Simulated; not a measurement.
# The substitutional impurity Rb_Al in AlN (F-43m) at charge 0

Wanted: the geometry of Rb_Al at charge 0 in AlN (F-43m), and the states that it brings. We take a cell of 54 host atoms with 1 Al taken out and 1 Rb put in.

Program: an electronic-structure code. Level of theory: plane-wave PAW DFT, r2SCAN; relaxation and single points of a defect supercell. Results are calculated unless marked as measured.

## Step 1: The starting structure

The cell holds 54 atoms: 26 Al, 27 N and 1 Rb. Cell: a = 9.269 Å, b = 9.269 Å, c = 9.269 Å, α = 60.0°, β = 60.0°, γ = 60.0°. It derives from AlN (space group F-43m). Nearest the centre at fractional (0.333, 0.667, 0.667): Rb35 at 0.00 Å, N34 at 1.89 Å, N30 at 1.89 Å, N18 at 1.89 Å, N36 at 1.89 Å, Al23 at 3.09 Å, Al31 at 3.09 Å, Al5 at 3.09 Å.

Coordinates:

```xyz
54
Lattice="0.0000 6.5542 6.5542 6.5542 0.0000 6.5542 6.5542 6.5542 0.0000" Properties=species:S:1:pos:R:3 pbc="T T T"
Al    0.0000    0.0000    0.0000
N     1.0924    1.0924    1.0924
Al    2.1847    2.1847    0.0000
N     3.2771    3.2771    1.0924
Al    4.3695    4.3695    0.0000
N     5.4618    5.4618    1.0924
Al    2.1847    0.0000    2.1847
N     3.2771    1.0924    3.2771
Al    4.3695    2.1847    2.1847
N     5.4618    3.2771    3.2771
Al    6.5542    4.3695    2.1847
N     7.6466    5.4618    3.2771
Al    4.3695    0.0000    4.3695
N     5.4618    1.0924    5.4618
Al    6.5542    2.1847    4.3695
N     7.6466    3.2771    5.4618
Al    8.7389    4.3695    4.3695
N     9.8313    5.4618    5.4618
Al    0.0000    2.1847    2.1847
N     1.0924    3.2771    3.2771
Al    2.1847    4.3695    2.1847
N     3.2771    5.4618    3.2771
Al    4.3695    6.5542    2.1847
N     5.4618    7.6466    3.2771
Al    2.1847    2.1847    4.3695
N     3.2771    3.2771    5.4618
Al    4.3695    4.3695    4.3695
N     5.4618    5.4618    5.4618
Al    6.5542    6.5542    4.3695
N     7.6466    7.6466    5.4618
Al    4.3695    2.1847    6.5542
N     5.4618    3.2771    7.6466
Al    6.5542    4.3695    6.5542
N     7.6466    5.4618    7.6466
Rb    8.7389    6.5542    6.5542
N     9.8313    7.6466    7.6466
Al    0.0000    4.3695    4.3695
N     1.0924    5.4618    5.4618
Al    2.1847    6.5542    4.3695
N     3.2771    7.6466    5.4618
Al    4.3695    8.7389    4.3695
N     5.4618    9.8313    5.4618
Al    2.1847    4.3695    6.5542
N     3.2771    5.4618    7.6466
Al    4.3695    6.5542    6.5542
N     5.4618    7.6466    7.6466
Al    6.5542    8.7389    6.5542
N     7.6466    9.8313    7.6466
Al    4.3695    4.3695    8.7389
N     5.4618    5.4618    9.8313
Al    6.5542    6.5542    8.7389
N     7.6466    7.6466    9.8313
Al    8.7389    8.7389    8.7389
N     9.8313    9.8313    9.8313
```

The host's dielectric constants go in as inputs: 4.64 for the electrons alone, 8.51 with the ions, computed on the host (DFPT, PBEsol, on the r2SCAN cell), and a cell off the functional's own equilibrium shifts the ionic part.

The cell's shortest repeat is 9.3 Å.

The run is spin-polarised, with the moment locked to 2 μB.

## Step 2: Geometry, r2SCAN

Each atom starts 0.05 Å or so off its site in a random direction: a symmetric start keeps its symmetry, and would miss off-centre moves and Jahn–Teller distortions. Forces are taken at one point at (¼, ¼, ¼). The moment is locked at 2 μB to get this spin state; other moments, where tried, are runs of their own.

q0_M2.relax/input.yaml reads:

```yaml
crystal:
  lattice:
    - [0.0, 6.55418986, 6.55418986]
    - [6.55418986, 0.0, 6.55418986]
    - [6.55418986, 6.55418986, 0.0]
  atoms:
    - { symbol: Al, position: [0.0, 0.0, 0.0] }
    - { symbol: "N", position: [0.08333333, 0.08333333, 0.08333333] }
    - { symbol: Al, position: [0.0, 0.0, 0.33333333] }
    - { symbol: "N", position: [0.08333333, 0.08333333, 0.41666667] }
    - { symbol: Al, position: [0.0, 0.0, 0.66666667] }
    - { symbol: "N", position: [0.08333333, 0.08333333, 0.75] }
    - { symbol: Al, position: [0.0, 0.33333333, 0.0] }
    - { symbol: "N", position: [0.08333333, 0.41666667, 0.08333333] }
    - { symbol: Al, position: [0.0, 0.33333333, 0.33333333] }
    - { symbol: "N", position: [0.08333333, 0.41666667, 0.41666667] }
    - { symbol: Al, position: [0.0, 0.33333333, 0.66666667] }
    - { symbol: "N", position: [0.08333333, 0.41666667, 0.75] }
    - { symbol: Al, position: [0.0, 0.66666667, 0.0] }
    - { symbol: "N", position: [0.08333333, 0.75, 0.08333333] }
    - { symbol: Al, position: [0.0, 0.66666667, 0.33333333] }
    - { symbol: "N", position: [0.08333333, 0.75, 0.41666667] }
    - { symbol: Al, position: [0.0, 0.66666667, 0.66666667] }
    - { symbol: "N", position: [0.08333333, 0.75, 0.75] }
    - { symbol: Al, position: [0.33333333, 0.0, 0.0] }
    - { symbol: "N", position: [0.41666667, 0.08333333, 0.08333333] }
    - { symbol: Al, position: [0.33333333, 0.0, 0.33333333] }
    - { symbol: "N", position: [0.41666667, 0.08333333, 0.41666667] }
    - { symbol: Al, position: [0.33333333, 0.0, 0.66666667] }
    - { symbol: "N", position: [0.41666667, 0.08333333, 0.75] }
    - { symbol: Al, position: [0.33333333, 0.33333333, 0.0] }
    - { symbol: "N", position: [0.41666667, 0.41666667, 0.08333333] }
    - { symbol: Al, position: [0.33333333, 0.33333333, 0.33333333] }
    - { symbol: "N", position: [0.41666667, 0.41666667, 0.41666667] }
    - { symbol: Al, position: [0.33333333, 0.33333333, 0.66666667] }
    - { symbol: "N", position: [0.41666667, 0.41666667, 0.75] }
    - { symbol: Al, position: [0.33333333, 0.66666667, 0.0] }
    - { symbol: "N", position: [0.41666667, 0.75, 0.08333333] }
    - { symbol: Al, position: [0.33333333, 0.66666667, 0.33333333] }
    - { symbol: "N", position: [0.41666667, 0.75, 0.41666667] }
    - { symbol: Rb, position: [0.33333333, 0.66666667, 0.66666667] }
    - { symbol: "N", position: [0.41666667, 0.75, 0.75] }
    - { symbol: Al, position: [0.66666667, 0.0, 0.0] }
    - { symbol: "N", position: [0.75, 0.08333333, 0.08333333] }
    - { symbol: Al, position: [0.66666667, 0.0, 0.33333333] }
    - { symbol: "N", position: [0.75, 0.08333333, 0.41666667] }
    - { symbol: Al, position: [0.66666667, 0.0, 0.66666667] }
    - { symbol: "N", position: [0.75, 0.08333333, 0.75] }
    - { symbol: Al, position: [0.66666667, 0.33333333, 0.0] }
    - { symbol: "N", position: [0.75, 0.41666667, 0.08333333] }
    - { symbol: Al, position: [0.66666667, 0.33333333, 0.33333333] }
    - { symbol: "N", position: [0.75, 0.41666667, 0.41666667] }
    - { symbol: Al, position: [0.66666667, 0.33333333, 0.66666667] }
    - { symbol: "N", position: [0.75, 0.41666667, 0.75] }
    - { symbol: Al, position: [0.66666667, 0.66666667, 0.0] }
    - { symbol: "N", position: [0.75, 0.75, 0.08333333] }
    - { symbol: Al, position: [0.66666667, 0.66666667, 0.33333333] }
    - { symbol: "N", position: [0.75, 0.75, 0.41666667] }
    - { symbol: Al, position: [0.66666667, 0.66666667, 0.66666667] }
    - { symbol: "N", position: [0.75, 0.75, 0.75] }
  host:
    repeats: [3, 3, 3]
    atoms:
      - { symbol: Al, position: [0.0, 0.0, 0.0] }
      - { symbol: "N", position: [0.25, 0.25, 0.25] }
basis:
  ecutwfc: 500
  xc_grid: 2
hamiltonian:
  xc: r2scan
  pseudopotentials: { kind: paw, paw: { folder: soft_1 } }
kpoints:
  mp_grid: { grid: [1, 1, 1], shift: [0.25, 0.25, 0.25] }
magnetization:
  spin_polarized: true
  initial_magnetization: 2
  spin_locking: { lock_magnetization: hard }
scf:
  occupations: { method: fixed }
  max_iter: 80
output:
  forces: true
  charged_corrections:
    epsilon: 4.64
    static_epsilon: 8.51
    defect_position: [0.333333, 0.666667, 0.666667]
relax:
  f_tol: 0.02
  max_steps: 80
  random_displacement: { amplitude: 0.05, seed: 6613 }
checkpoint:
  write: "../q0_M2.relax.run"
  compress: false
  write_wavefunctions: true
  write_every: 100000
```

Run with:

```
$ dft run input.yaml --threads 4 --pin off --max-ram 7536MiB --backend cpu --events-out ev --progress --plain --runs-dir out
```

Numbers of over 12 decimals in the logs are rounded to 6 here.

Output:

```text
[... repeated set-up lines and file paths are left out, and long positions are rounded to six places ...]
Warning: This run holds its total moment fixed (magnetization.spin_locking.lock_magnetization: hard) and mixes its density by anderson or broyden (scf.mixing.algorithm, typed or taken by auto). [...]
Engine: dft, aarch64-unknown-linux-gnu
Pseudopotentials: kind: paw
Pseudopotential: Al, paw, valence charge 3, recommended cutoff 500 eV (meta_gga), soft_1/Al.paw
Pseudopotential: N, paw, valence charge 5, recommended cutoff 500 eV (meta_gga), soft_1/N.paw
Pseudopotential: Rb, paw, valence charge 9, recommended cutoff 500 eV (meta_gga), soft_1/Rb.paw
Functional definition: r2SCAN
  parameter k0 = 0.174
  parameter k1 = 0.065
  parameter a1 = 4.9479
  exchange = r2scan_x(k0 = k0, k1 = k1, a1 = a1)
  correlation = r2scan_c
Crystal: 54 atoms, lattice volume = 563.102 Å³
Basis set: ecut = 500 eV, 14331 PW (Γ), exchange–correlation on 144×144×144 points (8 copies of the dense FFT grid, shifted against one another)
Bands: 166, of which v1, the nominal top of the filled ones, is band 111 counted from 1 (110 counted from 0)
Symmetry: 1 space group operations
k-points: 1
Non-local potential: Al, projectors of the file, l = 0: 2, l = 1: 2, l = 2: 1
Non-local potential: N, projectors of the file, l = 0: 2, l = 1: 2, l = 2: 1
Non-local potential: Rb, projectors of the file, l = 0: 3, l = 1: 2, l = 2: 2
PAW form: soft (Blöchl's): semilocal exchange-correlation on the pseudo side does not see the compensation charge
PAW frozen core: Al, regenerated for the run's functional (the file was generated under x = pbe(κ = 0.804, μ = 0.219515), c = pbe(β = 0.066725))
PAW frozen core: N, regenerated for the run's functional (the file was generated under x = pbe(κ = 0.804, μ = 0.219515), c = pbe(β = 0.066725))
PAW frozen core: Rb, regenerated for the run's functional (the file was generated under x = pbe(κ = 0.804, μ = 0.219515), c = pbe(β = 0.066725))
PAW one-centre angular grid: Al, 302 points (default); XC on 160 Gauss nodes
PAW one-centre angular grid: N, 302 points (default); XC on 160 Gauss nodes
PAW one-centre angular grid: Rb, 302 points (default); XC on 160 Gauss nodes
Initial density: superposition of atomic densities (chi_scale 0.1, normalization cell, long waves kept (reshape's long-wave potential 0.12 eV rms))
Starting moments: Σ|m| = 2 μB on 54 of 54 sites
Initial wavefunctions: pseudopotential atomic-orbital guess
Functional: x = r2scan, c = r2scan; τ floored in thin density (d = 2e-4 eV/Å³)
SCF iter   1: F=—  HF=-27812.042727 eV  |F-HF|=—  |Δ(HF+E_count)|=         —  Δρ=6.94e-2 (↑6.94e-2 ↓6.66e-2)  dr2=1.30e2  dr2_τ=3.75e0  dr2_m=5.89e-1  M=2.000 μB ∫|m|=2.015 μB  β_m=1.20  ethr=3.10e-3  ⟨swp⟩=5.0  Hψ=1148  notcnv=0  defer=100
preconditioner: auto → Resta (q_TF=auto, 2.336 Å⁻¹)  ε∞=3.4  [insulator: Δε(μ)=0.300 eV  Ē_g=15.133 eV  n_scr=112 (ndim 8)  ℏωp=23.2 eV  f_vac=0.000  ε∞_Penn≈3.4]
spin=Collinear: Resta preconditioning applied to the charge; magnetization (m = ρ↑ − ρ↓) channel mixes plain (no charge-response kernel on spin).
SCF iter   2: F=—  HF=-27787.156950 eV  |F-HF|=—  |Δ(HF+E_count)|=    2.49e1  Δρ=3.54e-2 (↑3.54e-2 ↓3.53e-2)  dr2=3.70e1  dr2_τ=2.75e-1  dr2_m=9.14e-3  M=2.000 μB ∫|m|=2.168 μB  β_m=1.20  ethr=3.10e-3  ⟨swp⟩=3.0  Hψ=581  notcnv=0  defer=104  κ⁻¹=1.0e0(r=1)
SCF iter   3: F=—  HF=-27782.594370 eV  |F-HF|=—  |Δ(HF+E_count)|=    4.56e0  Δρ=1.78e-2 (↑1.78e-2 ↓1.75e-2)  dr2=4.57e0  dr2_τ=4.77e-2  dr2_m=8.28e-3  M=2.000 μB ∫|m|=2.224 μB  β_m=1.20  ethr=3.10e-3  ⟨swp⟩=3.0  Hψ=522  notcnv=0  defer=104  κ⁻¹=6.5e-2(r=2)
SCF iter   4: F=—  HF=-27783.057346 eV  |F-HF|=—  |Δ(HF+E_count)|=   4.63e-1  Δρ=1.18e-2 (↑1.17e-2 ↓1.18e-2)  dr2=1.61e0  dr2_τ=2.29e-2  dr2_m=1.25e-3  M=2.000 μB ∫|m|=2.204 μB  β_m=1.20  ethr=2.06e-3  ⟨swp⟩=2.0  Hψ=353  notcnv=0  defer=105  κ⁻¹=6.8e-3(r=3)
SCF iter   5: F=—  HF=-27783.202532 eV  |F-HF|=—  |Δ(HF+E_count)|=   1.45e-1  Δρ=2.12e-3 (↑1.98e-3 ↓2.12e-3)  dr2=6.34e-2  dr2_τ=1.23e-3  dr2_m=3.48e-3  M=2.000 μB ∫|m|=2.173 μB  β_m=1.20  ethr=7.26e-4  ⟨swp⟩=3.0  Hψ=430  notcnv=0  defer=105  κ⁻¹=4.2e-4(r=4)
SCF iter   6: F=—  HF=-27783.214318 eV  |F-HF|=—  |Δ(HF+E_count)|=   1.18e-2  Δρ=1.03e-3 (↑1.03e-3 ↓1.00e-3)  dr2=1.78e-2  dr2_τ=2.66e-4  dr2_m=2.93e-4  M=2.000 μB ∫|m|=2.187 μB  β_m=1.20  ethr=2.86e-5  ⟨swp⟩=2.0  Hψ=515  notcnv=0  defer=106  κ⁻¹=3.2e-4(r=5)
SCF iter   7: F=—  HF=-27783.217961 eV  |F-HF|=—  |Δ(HF+E_count)|=   3.64e-3  Δρ=6.51e-4 (↑5.10e-4 ↓6.51e-4)  dr2=4.67e-3  dr2_τ=7.50e-5  dr2_m=1.98e-4  M=2.000 μB ∫|m|=2.191 μB  β_m=1.20  ethr=8.00e-6  ⟨swp⟩=2.5  Hψ=460  notcnv=0  defer=106  κ⁻¹=3.6e-5(r=6)
SCF iter   8: F=—  HF=-27783.218353 eV  |F-HF|=—  |Δ(HF+E_count)|=   3.92e-4  Δρ=3.77e-4 (↑3.58e-4 ↓3.77e-4)  dr2=1.90e-3  dr2_τ=2.56e-5  dr2_m=1.44e-5  M=2.000 μB ∫|m|=2.189 μB  β_m=1.20  ethr=2.11e-6  ⟨swp⟩=2.0  Hψ=508  notcnv=0  defer=106  κ⁻¹=1.4e-5(r=7)
SCF iter   9: F=—  HF=-27783.218762 eV  |F-HF|=—  |Δ(HF+E_count)|=   4.09e-4  Δρ=1.98e-4 (↑1.60e-4 ↓1.98e-4)  dr2=4.29e-4  dr2_τ=8.06e-6  dr2_m=3.90e-5  M=2.000 μB ∫|m|=2.188 μB  β_m=1.20  ethr=8.55e-7  ⟨swp⟩=2.0  Hψ=458  notcnv=0  defer=106  κ⁻¹=1.8e-6(r=8)
[...]
relax step   5: F+E_penalty+E_count = -27792.13897209 eV  Δ(F+E_penalty+E_count) = -1.443e-2 eV  max|allowed force component| = 8.016e-2 eV/Å  Δτ_max = 0.0186 Å  (8 SCF iters, dr2 threshold 2.14e-6 eV, accepted)
relax step   6: F+E_penalty+E_count = -27792.13870257 eV  Δ(F+E_penalty+E_count) = +2.695e-4 eV  max|allowed force component| = 1.475e-1 eV/Å  Δτ_max = 0.0430 Å  (9 SCF iters, dr2 threshold 4.02e-7 eV, rejected (line search))
relax step   7: F+E_penalty+E_count = -27792.14327884 eV  Δ(F+E_penalty+E_count) = -4.307e-3 eV  max|allowed force component| = 3.588e-2 eV/Å  Δτ_max = 0.0211 Å  (9 SCF iters, accepted)
relax step   8: F+E_penalty+E_count = -27792.14379032 eV  Δ(F+E_penalty+E_count) = -5.115e-4 eV  max|allowed force component| = 3.622e-2 eV/Å  Δτ_max = 0.0160 Å  (9 SCF iters, accepted)
[...]
relax step   9: F+E_penalty+E_count = -27792.14384275 eV  Δ(F+E_penalty+E_count) = -5.244e-5 eV  max|allowed force component| = 1.179e-2 eV/Å  Δτ_max = 0.0044 Å  (7 SCF iters, accepted)
NSCF: frozen V_eff on 1 k-points
the band table was solved once a step of the walk had ended and its energy, with any forces and stress, was formed, with the checks that follow a solve (1917 applications of the Hamiltonian). They found nothing against the state; [...]
iter 1 solved again at ethr=3.48e-11 eV; its pass at ethr=3.10e-3 eV (dr2=7.73e-8 eV) is discarded
SCF iter   1: F=—  HF=-27792.143843 eV  |F-HF|=—  |Δ(HF+E_count)|=         —  Δρ=2.11e-6 (↑2.11e-6 ↓2.09e-6)  dr2=7.74e-8  dr2_τ=6.77e-10  dr2_m=8.71e-10  M=2.000 μB ∫|m|=2.277 μB  β_m=1.20  ethr=3.48e-11  ⟨swp⟩=1.0  Hψ=922  notcnv=0
SCF iter   2: F=-27792.143843 eV  HF=-27792.143843 eV  |F-HF|=2.14e-9  |Δ(HF+E_count)|=   5.10e-9  Δρ=1.55e-6 (↑1.53e-6 ↓1.55e-6)  dr2=4.45e-8  dr2_τ=3.21e-10  dr2_m=9.50e-11  M=2.000 μB ∫|m|=2.277 μB  ethr=3.48e-11  ⟨swp⟩=3.0  Hψ=756  notcnv=0
SCF 10 converged in 2 iterations: F = -27792.143843 eV  dr2 = 4.45e-8
NSCF: frozen V_eff on 1 k-points
the band table was solved once a step of the walk had ended and its energy, with any forces and stress, was formed, with the checks that follow a solve (1276 applications of the Hamiltonian). They found nothing against the state; [...]
SCF converged after 2 iterations
Stability not checked: this state was not tested for a lower state beside it, because the mixer in use, unlike msr1, does not test its closes by its own steps (another_mixer; see scf.mixing.algorithm and scf.lower_state_search)
Magnetization: 2.0000 μB (112.0000 up, 110.0000 down)
Absolute magnetization: 2.2788 μB (∫|ρ↑−ρ↓|, with the PAW one-centre terms)
Spin contamination: 0.0204 ħ² per cell (⟨S²⟩ above its minimum at these occupations)
Per-site moments (μB) at R_I (Å): [(-1.2229603768656312e-5, 0.780596), (-0.000535957, 0.779931), (3.0906840058450027e-5, 0.779931), [... 51 left out ...]
Free energy (F): -27792.143843 eV
Harris-Foulkes:  -27792.143843 eV  (|F-HF|=2.14e-9)
Internal energy: -27792.143843 eV  (E = F + TS)
E sigma→0 (E₀):  -27792.143843 eV
Fermi energy:    8.307780 (↑ 8.133479, ↓ 8.307780) eV
--- Per-component energies (eV) ---
  E_band       = 319.844753
  E_kinetic    = 4446.068966
  E_local      = -6043.045568  (includes V_loc(G=0)·N_el)
  E_nonlocal   = 1363.635892
  E_hartree    = 2192.032649
  E_xc         = -2688.263265
  E_vxc        = -3299.347267  (∫ρ·V_xc dr)
  E_paw        = -18502.874179  (= ΣΔE_a)
  E_vpaw       = -707.041572  (= ΣTr[D̂ρ^β])
  E_aug_tail   = -0.000166  (compensation charges beyond the density's cutoff)
  E_vtau       = 175.509035  (kinetic-family band-sum trace: ∫τ·v_τ [+ j·A + Jᵃ·Aᵃ] dr)
  E_ewald      = -8557.190184
  E_core_change = -2.507988  (= ΣΔE_core)
  E_smearing   = -0.000000  (= −TS)
  E_closure    = -0.000000  (closes the sum)
  Σ components = -27792.143843   (vs F -27792.143843, Δ=0.00e0)
--- Forces (eV/Å), atoms counted from 1 ---
  atom   1  Al    -0.00040125    -0.00122613    -0.00041528
  atom   2  N      0.00057371    -0.00024695    -0.00050027
  [... 2 atoms left out ...]
  atom   5  Al    -0.00163626    -0.00008363     0.00031485
  [... 7 atoms left out ...]
  atom  13  Al    -0.00154752     0.00130978    -0.00170618
  [... 4 atoms left out ...]
  atom  18  N     -0.00328667     0.00533968     0.00551132
  [... 4 atoms left out ...]
  atom  23  Al    -0.00403762     0.00253642    -0.00474524
  [... 6 atoms left out ...]
  atom  30  N      0.00477531    -0.00187569     0.00489220
  atom  31  Al    -0.00545895    -0.00513994     0.00335926
  [... 2 atoms left out ...]
  atom  34  N      0.00447313     0.00469769    -0.00209255
  atom  35  Rb    -0.00548136    -0.00752159    -0.00674126
  atom  36  N      0.01139742     0.01056185     0.01013012
  [... 16 atoms left out ...]
  atom  53  Al     0.00249467    -0.00403555    -0.00492458
  [... 1 atom left out ...]
  max |Σ_I F_I| component: 2.40e-2 eV/Å
--- Band table (eV) ---
  k-point 0 ↑: bands = ["-18.4357", "-8.7511", "-8.0483", "-7.9377", [... 158 left out ...] "18.6697", "18.6845", "18.6846", "18.8647"]
  k-point 0 ↓: bands = ["-18.2651", "-8.6736", "-7.9719", "-7.5989", [... 158 left out ...] "18.6907", "18.7061", "18.7062", "18.8804"]
--- Relaxed structure (9 steps of the walk, 8 accepted, 0 SCFs on fresh bases) ---
  F+E_penalty+E_count = -27792.14384275 eV   max|allowed force component| = 1.179e-2 eV/Å
  atoms:
    - { symbol: Al, position: [0.000355, 0.000490, 0.000482] }
    - { symbol: N, position: [0.084053, 0.084372, 0.084356] }
    [... 2 atoms left out ...]
    - { symbol: Al, position: [-0.006308, 0.009513, 0.667726] }
    [... 7 atoms left out ...]
    - { symbol: Al, position: [-0.006299, 0.667751, 0.009481] }
    [... 4 atoms left out ...]
    - { symbol: N, position: [0.017892, 0.774236, 0.774210] }
    [... 4 atoms left out ...]
    - { symbol: Al, position: [0.335419, -0.003487, 0.668822] }
    [... 6 atoms left out ...]
    - { symbol: N, position: [0.440799, 0.351298, 0.774221] }
    - { symbol: Al, position: [0.335413, 0.668826, -0.003486] }
    [... 2 atoms left out ...]
    - { symbol: N, position: [0.440797, 0.774238, 0.351294] }
    - { symbol: Rb, position: [0.320059, 0.653442, 0.653442] }
    - { symbol: N, position: [0.426845, 0.760245, 0.760241] }
    [... 16 atoms left out ...]
    - { symbol: Al, position: [0.663109, 0.668829, 0.668816] }
    [... 1 atom left out ...]
```

Elapsed: 2.5 min, on 4 threads of Arm Neoverse V2, shared host; peak memory 1.8 GiB; 9.7 min of CPU time.

The steps of the relaxation:

```tsv
step	energy less that of the first step (eV)	largest force component (eV/Å)
1	0.0000	7.2792
2	-5.7146	4.4491
3	-8.3593	1.4203
4	-8.9056	0.1849
5	-8.9200	0.0802
6	-8.9198	0.1475
7	-8.9243	0.0359
8	-8.9248	0.0362
9	-8.9249	0.0118
```

Relaxation step 6 was tried and not accepted.

The atoms that moved most (Å, from the sites as typed, ahead of the random displacement, the mean shift of all atoms taken out):

```tsv
atom	dx	dy	dz	length
N30	-0.271	0.316	-0.272	0.497
N34	-0.271	-0.272	0.316	0.497
N18	0.316	-0.271	-0.271	0.497
Rb35	-0.175	-0.175	-0.175	0.303
N36	0.132	0.133	0.133	0.230
Al29	-0.065	0.021	-0.065	0.095
Al33	-0.065	-0.065	0.021	0.095
Al17	0.021	-0.065	-0.065	0.094
```

The largest force component ends at 0.0118 eV/Å, within the tolerance of 0.02 eV/Å. The energy fell by 8.92 eV, counted from the randomly displaced start.

Neighbours of Rb35 at the end:

```tsv
atom	distance (Å)
N30	2.309
N34	2.309
N18	2.309
N36	2.425
Al17	2.941
Al29	2.941
Al33	2.941
Al47	3.180
Al51	3.180
Al25	3.180
Al13	3.180
Al21	3.180
Al5	3.180
```

(Continued in part 2 of 2.)

[Logs are printed without paths, hosts, clocks, repeated set-up lines and the standing remarks that a program may print on its own settings, such as how far it seeks lower states.]

[Hosts, paths, dates, database ids (printed as entryN), source tags and the programs' standing remarks are cut or masked in the printed files.]

[A defect's name tells the site on which it was built; relaxed atoms can leave that site.]

[For some hosts the program warned that the k-mesh of the response run may be too coarse for force constants and the static dielectric constant; such warnings are not shown here.]
